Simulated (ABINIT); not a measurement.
# A GW run on Be2C (Fm-3m) in ABINIT, with inputs changed, part 2 of 2

A base run on Be2C (Fm-3m), then changed inputs.

ABINIT 10.8.3.22 (patched build); PBE and many-body steps on it, plane waves. Known limits of the many-body steps: not at the basis limit; coarse k mesh.

So far. Step 3 (Base): The gap on the mesh goes from 1.17 eV to 1.60 eV, a correction of +0.42 eV. Step 4 (No symmetry in the self-energy): Against G0W0 in ABINIT (4×4×4 mesh, 18 bands, screening to 108.8 eV, Godby-Needs plasmon pole), the gap moves by −0.003 eV.

The database entry behind the starting cell differs from later determinations by our own check (0.1 to 0.3 % short, probably kX units), so it need not match the best structure at ambient conditions.

### Step 6. Scissors in G

Level of this step: G0W0 on PBE, plane waves, norm-conserving pseudopotentials (ABINIT).

run.abi

```
acell 3*1.0 Angstrom
rprim 
  -0.000000000000 2.165000000000 2.165000000000
  2.165000000000 -0.000000000000 2.165000000000
  2.165000000000 2.165000000000 -0.000000000000
ntypat 2
znucl 4 6
natom 3
typat 1 1 2
xred 
  0.250000000000 0.250000000000 0.250000000000
  0.750000000000 0.750000000000 0.750000000000
  0.000000000000 0.000000000000 0.000000000000
pp_dirpath "pseudos"
pseudos "Be.upf, C.upf"
ecut 38
ngkpt 4 4 4
nshiftk 1
shiftk 0 0 0
kptopt 1
chksymbreak 0
istwfk *1
occopt 1
irdwfk 1
optdriver 4
nband 18
gwcalctyp 0
ecutsigx 38
symsigma 1
nkptgw 2
kptgw 
  0.0000000000 0.0000000000 0.0000000000
  0.5000000000 0.5000000000 0.0000000000
bdgw 
  4 9
  5 8
ecuteps 4
irdscr 1
ppmodel 1
mbpt_sciss 1.0 eV
indata_prefix "in"
outdata_prefix "out"
tmpdata_prefix "tmp"
```

Started as:

```sh
$ abinit run.abi > log
```

Output:

```text
.Version 10.8.3.22 of ABINIT. v10.8.2 released Aug 2026.

 Symmetries : space group Fm -3 m (#225); Bravais cF (face-center cubic)
[... echo of the input left out ...]
== DATASET  1 ==================================================================
-   mpi_nproc: 1, omp_nthreads: -1 (-1 if OMP is not activated)

--- !DatasetInfo
iteration_state: {dtset: 1, }
dimensions: {natom: 3, nkpt: 8, mband: 18, nsppol: 1, nspinor: 1, nspden: 1, mpw: 1540, }
cutoff_energies: {ecut:  38.0, pawecutdg:  -1.0, }
electrons: {nelect:   1.20000000E+01, charge:   0.00000000E+00, occopt:   1.00000000E+00, tsmear:   1.00000000E-02, }

 SIGMA: Calculation of the GW corrections

 Based on a program developped by R.W. Godby, V. Olevano, G. Onida, and L. Reining.
 Incorporated in ABINIT by V. Olevano, G.-M. Rignanese, and M. Torrent.
.Using double precision arithmetic ; gwpc =  8

[... cell and pseudopotentials left out ...]
--------------------------------------------------------------------------------

 ==== K-mesh for the wavefunctions ====
 Number of points in the irreducible wedge :     8
[... list of points left out ...]
 Together with 48 symmetry operations and time-reversal symmetry
 yields    64 points in the full Brillouin Zone.

 ==== Q-mesh for screening function ====
 Number of points in the irreducible wedge :     8
[... list of points left out ...]
 Together with 48 symmetry operations and time-reversal symmetry
 yields    64 points in the full Brillouin Zone.

 vcoul_init : cutoff-mode = AUXILIARY_FUNCTION
 q-points for optical limit:   1
     1)      0.000010    0.000020    0.000030
 setmesh: FFT mesh size selected  =    36x   36x   36
          total number of points  =        46656

 Number of electrons calculated from density =   12.0000; Expected =   12.0000
[...]
max omega for Sigma on real axis  [eV]           0.00
 zcut for avoiding poles [eV]                     0.10
 scissor energy [eV]                              1.00

 EPSILON^-1 parameters (SCR file):
 dimension of the eps^-1 matrix on file             59
 dimension of the eps^-1 matrix used                59
 number of plane-waves for wavefunctions          1471
 number of bands                                    18
 number of q-points in IBZ                           8
 number of frequencies                               2
 number of real frequencies                          1
 number of imag frequencies                          1

 matrix elements of self-energy operator (all in [eV])

 Perturbative Calculation

--- !SelfEnergy_ee
iteration_state: {dtset: 1, }
kpoint     : [   0.000,    0.000,    0.000, ]
spin       : 1
KS_gap     :    4.172
QP_gap     :    5.247
Delta_QP_KS:    1.076
data: !SigmaeeData |
     Band     E0 <VxcDFT>   SigX SigC(E0)      Z dSigC/dE  Sig(E)    E-E0       E
        4   8.015 -15.028 -17.183   2.786   0.812  -0.231 -14.516   0.513   8.528
        5   8.015 -15.028 -17.183   2.786   0.812  -0.231 -14.516   0.513   8.528
        6   8.015 -15.028 -17.183   2.786   0.812  -0.231 -14.516   0.513   8.528
[...]
--- !SelfEnergy_ee
iteration_state: {dtset: 1, }
kpoint     : [   0.500,    0.500,    0.000, ]
spin       : 1
KS_gap     :    5.895
QP_gap     :    6.986
Delta_QP_KS:    1.090
data: !SigmaeeData |
     Band     E0 <VxcDFT>   SigX SigC(E0)      Z dSigC/dE  Sig(E)    E-E0       E
[...]
7   9.189 -11.110  -6.719  -3.357   0.833  -0.200 -10.082   1.028  10.217
        8  13.803 -12.523  -6.887  -3.994   0.826  -0.210 -10.992   1.531  15.334

== END DATASET(S) ==============================================================
================================================================================

 -outvars: echo values of variables after computation  --------
           etotal      0.0000000000E+00
            nband          18
             nkpt           8
          spgroup         225
 [... the other variables as echoed above ...]

 Calculation completed.
```

The job ended after 2.2 s (1 MPI rank of Intel Xeon Platinum 8375C at 2.90GHz (Ice Lake), shared host; peak memory 0.12 GiB).

This step gave:

| Item | Value |
| --- | --- |
| G0W0 gap on the points computed | 1.689 eV |
| starting gap on the mesh | 1.174 eV |
| k of the valence top | 0, 0, 0 |
| k of the conduction bottom | 0.5, 0.5, 0 |
| Z at the valence top | 0.812 |
| Z at the conduction bottom | 0.833 |
| least direct G0W0 gap on the computed points | 5.247 eV |

### Step 7. Screening cutoff above the file's

run.abi: that of step 6 with these lines changed.

```diff
@@ -36,6 +36,5 @@
   5 8
-ecuteps 4
+ecuteps 16
 irdscr 1
 ppmodel 1
-mbpt_sciss 1.0 eV
 indata_prefix "in"
```

Started as:

```sh
$ abinit run.abi > log
```

Output:

```text
.Version 10.8.3.22 of ABINIT. v10.8.2 released Aug 2026.

 Symmetries : space group Fm -3 m (#225); Bravais cF (face-center cubic)
[... echo of the input left out ...]
== DATASET  1 ==================================================================
-   mpi_nproc: 1, omp_nthreads: -1 (-1 if OMP is not activated)

--- !DatasetInfo
iteration_state: {dtset: 1, }
dimensions: {natom: 3, nkpt: 8, mband: 18, nsppol: 1, nspinor: 1, nspden: 1, mpw: 1540, }
cutoff_energies: {ecut:  38.0, pawecutdg:  -1.0, }
electrons: {nelect:   1.20000000E+01, charge:   0.00000000E+00, occopt:   1.00000000E+00, tsmear:   1.00000000E-02, }

 SIGMA: Calculation of the GW corrections

 Based on a program developped by R.W. Godby, V. Olevano, G. Onida, and L. Reining.
 Incorporated in ABINIT by V. Olevano, G.-M. Rignanese, and M. Torrent.
.Using double precision arithmetic ; gwpc =  8

[... cell and pseudopotentials left out ...]
--------------------------------------------------------------------------------

 ==== K-mesh for the wavefunctions ====
 Number of points in the irreducible wedge :     8
[... list of points left out ...]
 Together with 48 symmetry operations and time-reversal symmetry
 yields    64 points in the full Brillouin Zone.

 ==== Q-mesh for screening function ====
 Number of points in the irreducible wedge :     8
[... list of points left out ...]
 Together with 48 symmetry operations and time-reversal symmetry
 yields    64 points in the full Brillouin Zone.

 vcoul_init : cutoff-mode = AUXILIARY_FUNCTION
 q-points for optical limit:   1
     1)      0.000010    0.000020    0.000030
 setmesh: FFT mesh size selected  =    36x   36x   36
          total number of points  =        46656

 Number of electrons calculated from density =   12.0000; Expected =   12.0000
[...]
number of omega for Sigma on real axis              0
 max omega for Sigma on real axis  [eV]           0.00
 zcut for avoiding poles [eV]                     0.10

 EPSILON^-1 parameters (SCR file):
 dimension of the eps^-1 matrix on file             59
 dimension of the eps^-1 matrix used                59
 number of plane-waves for wavefunctions          1471
 number of bands                                    18
 number of q-points in IBZ                           8
 number of frequencies                               2
 number of real frequencies                          1
 number of imag frequencies                          1

 matrix elements of self-energy operator (all in [eV])

 Perturbative Calculation

--- !SelfEnergy_ee
iteration_state: {dtset: 1, }
kpoint     : [   0.000,    0.000,    0.000, ]
spin       : 1
KS_gap     :    4.172
QP_gap     :    5.150
Delta_QP_KS:    0.978
data: !SigmaeeData |
     Band     E0 <VxcDFT>   SigX SigC(E0)      Z dSigC/dE  Sig(E)    E-E0       E
        4   8.015 -15.028 -17.183   2.732   0.810  -0.234 -14.561   0.467   8.482
        5   8.015 -15.028 -17.183   2.732   0.810  -0.234 -14.561   0.467   8.482
        6   8.015 -15.028 -17.183   2.732   0.810  -0.234 -14.561   0.467   8.482
[...]
--- !SelfEnergy_ee
iteration_state: {dtset: 1, }
kpoint     : [   0.500,    0.500,    0.000, ]
spin       : 1
KS_gap     :    5.895
QP_gap     :    6.879
Delta_QP_KS:    0.983
data: !SigmaeeData |
     Band     E0 <VxcDFT>   SigX SigC(E0)      Z dSigC/dE  Sig(E)    E-E0       E
[...]
7   9.189 -11.110  -6.719  -3.320   0.831  -0.203 -10.220   0.890  10.079
        8  13.803 -12.523  -6.887  -3.969   0.825  -0.212 -11.147   1.376  15.179

== END DATASET(S) ==============================================================
================================================================================

 -outvars: echo values of variables after computation  --------
           etotal      0.0000000000E+00
            nband          18
             nkpt           8
          spgroup         225
 [... the other variables as echoed above ...]

 Calculation completed.
```

Elapsed: 2.2 s, on 1 MPI rank; peak memory 0.13 GiB.

The run ended normally, though the input holds a fault or crude settings.

The fault put into this input: screening cutoff above the file's. It printed a gap of 1.60 eV, the value of the sound run: the program fell back on what its files hold, so an unchanged gap is no proof of convergence.

### Step 8. The runs together

Times are wall times on 1 MPI rank of Intel Xeon Platinum 8375C at 2.90GHz (Ice Lake), shared host, good to a factor of about two. A run's time includes the screening step that it read.

| run | mesh | bands | screening cutoff (eV) | DFT gap (eV) | gap on the mesh (eV) | direct (eV) | ε∞ used | time |
| --- | --- | --- | --- | --- | --- | --- | --- | --- |
| base | 4×4×4 | 18 | 108.8 | 1.174 | 1.597 | 5.150 | 8.23 | 5.4 s |
| no symmetry in the self-energy | 4×4×4 | 18 | 108.8 | 1.174 | 1.594 | 5.146 | 8.23 | 9.2 s |
| smaller part of the screening matrix | 4×4×4 | 18 | 27.2 | 1.174 | 1.572 | 5.213 | 8.23 | 5.1 s |
| scissors in G | 4×4×4 | 18 | 108.8 | 1.174 | 1.689 | 5.247 | 8.23 | 5.4 s |

### Step 9. What came out

```
base                                 : 1.597 eV
no symmetry in the self-energy       : 1.594 eV
smaller part of the screening matrix : 1.572 eV
scissors in G                        : 1.689 eV
known limits                         : not at the basis limit; coarse k mesh
```

What this shows: No symmetry in the self-energy: −0.003 eV against base (keys changed: symsigma). Smaller part of the screening matrix: −0.025 eV against base (keys changed: ecuteps). Scissors in G: +0.092 eV against base (keys changed: mbpt_sciss). Bands and cutoff are finite, so the gap is not at the basis limit. The miss can reach some tenths of an eV and take either sign; the mesh is an error of its own. In the G0W0 runs levels were corrected at 2 k points alone, so a gap called «on the mesh» is the least over those, and an edge elsewhere would be missed. The 4×4×4 mesh is coarse for this cell, which bears on the long-range parts of exchange and screening.

[Paths, hosts, dates, memory and timing lines, banners, echoed tables and standing remarks are left out of the program output.]

[Logs are printed without paths, hosts, clocks, repeated set-up lines and the standing remarks that a program may print on its own settings, such as how far it seeks lower states.]

[Runs of the session that timed out or met a known fault of the program may be left out.]

[Hosts, paths, dates, database ids (printed as entryN), source tags and the programs' standing remarks are cut or masked in the printed files.]

[G0W0 gaps are taken among the corrected bands and points alone; a level outside them can change the order at an edge.]

[Where the unnamed code stands beside ABINIT at settings called matched, ABINIT's density can come from a denser mesh and the files from another edition; pairs whose starting gaps differed by over 0.03 eV were left out, so agreement reads better than it is.]
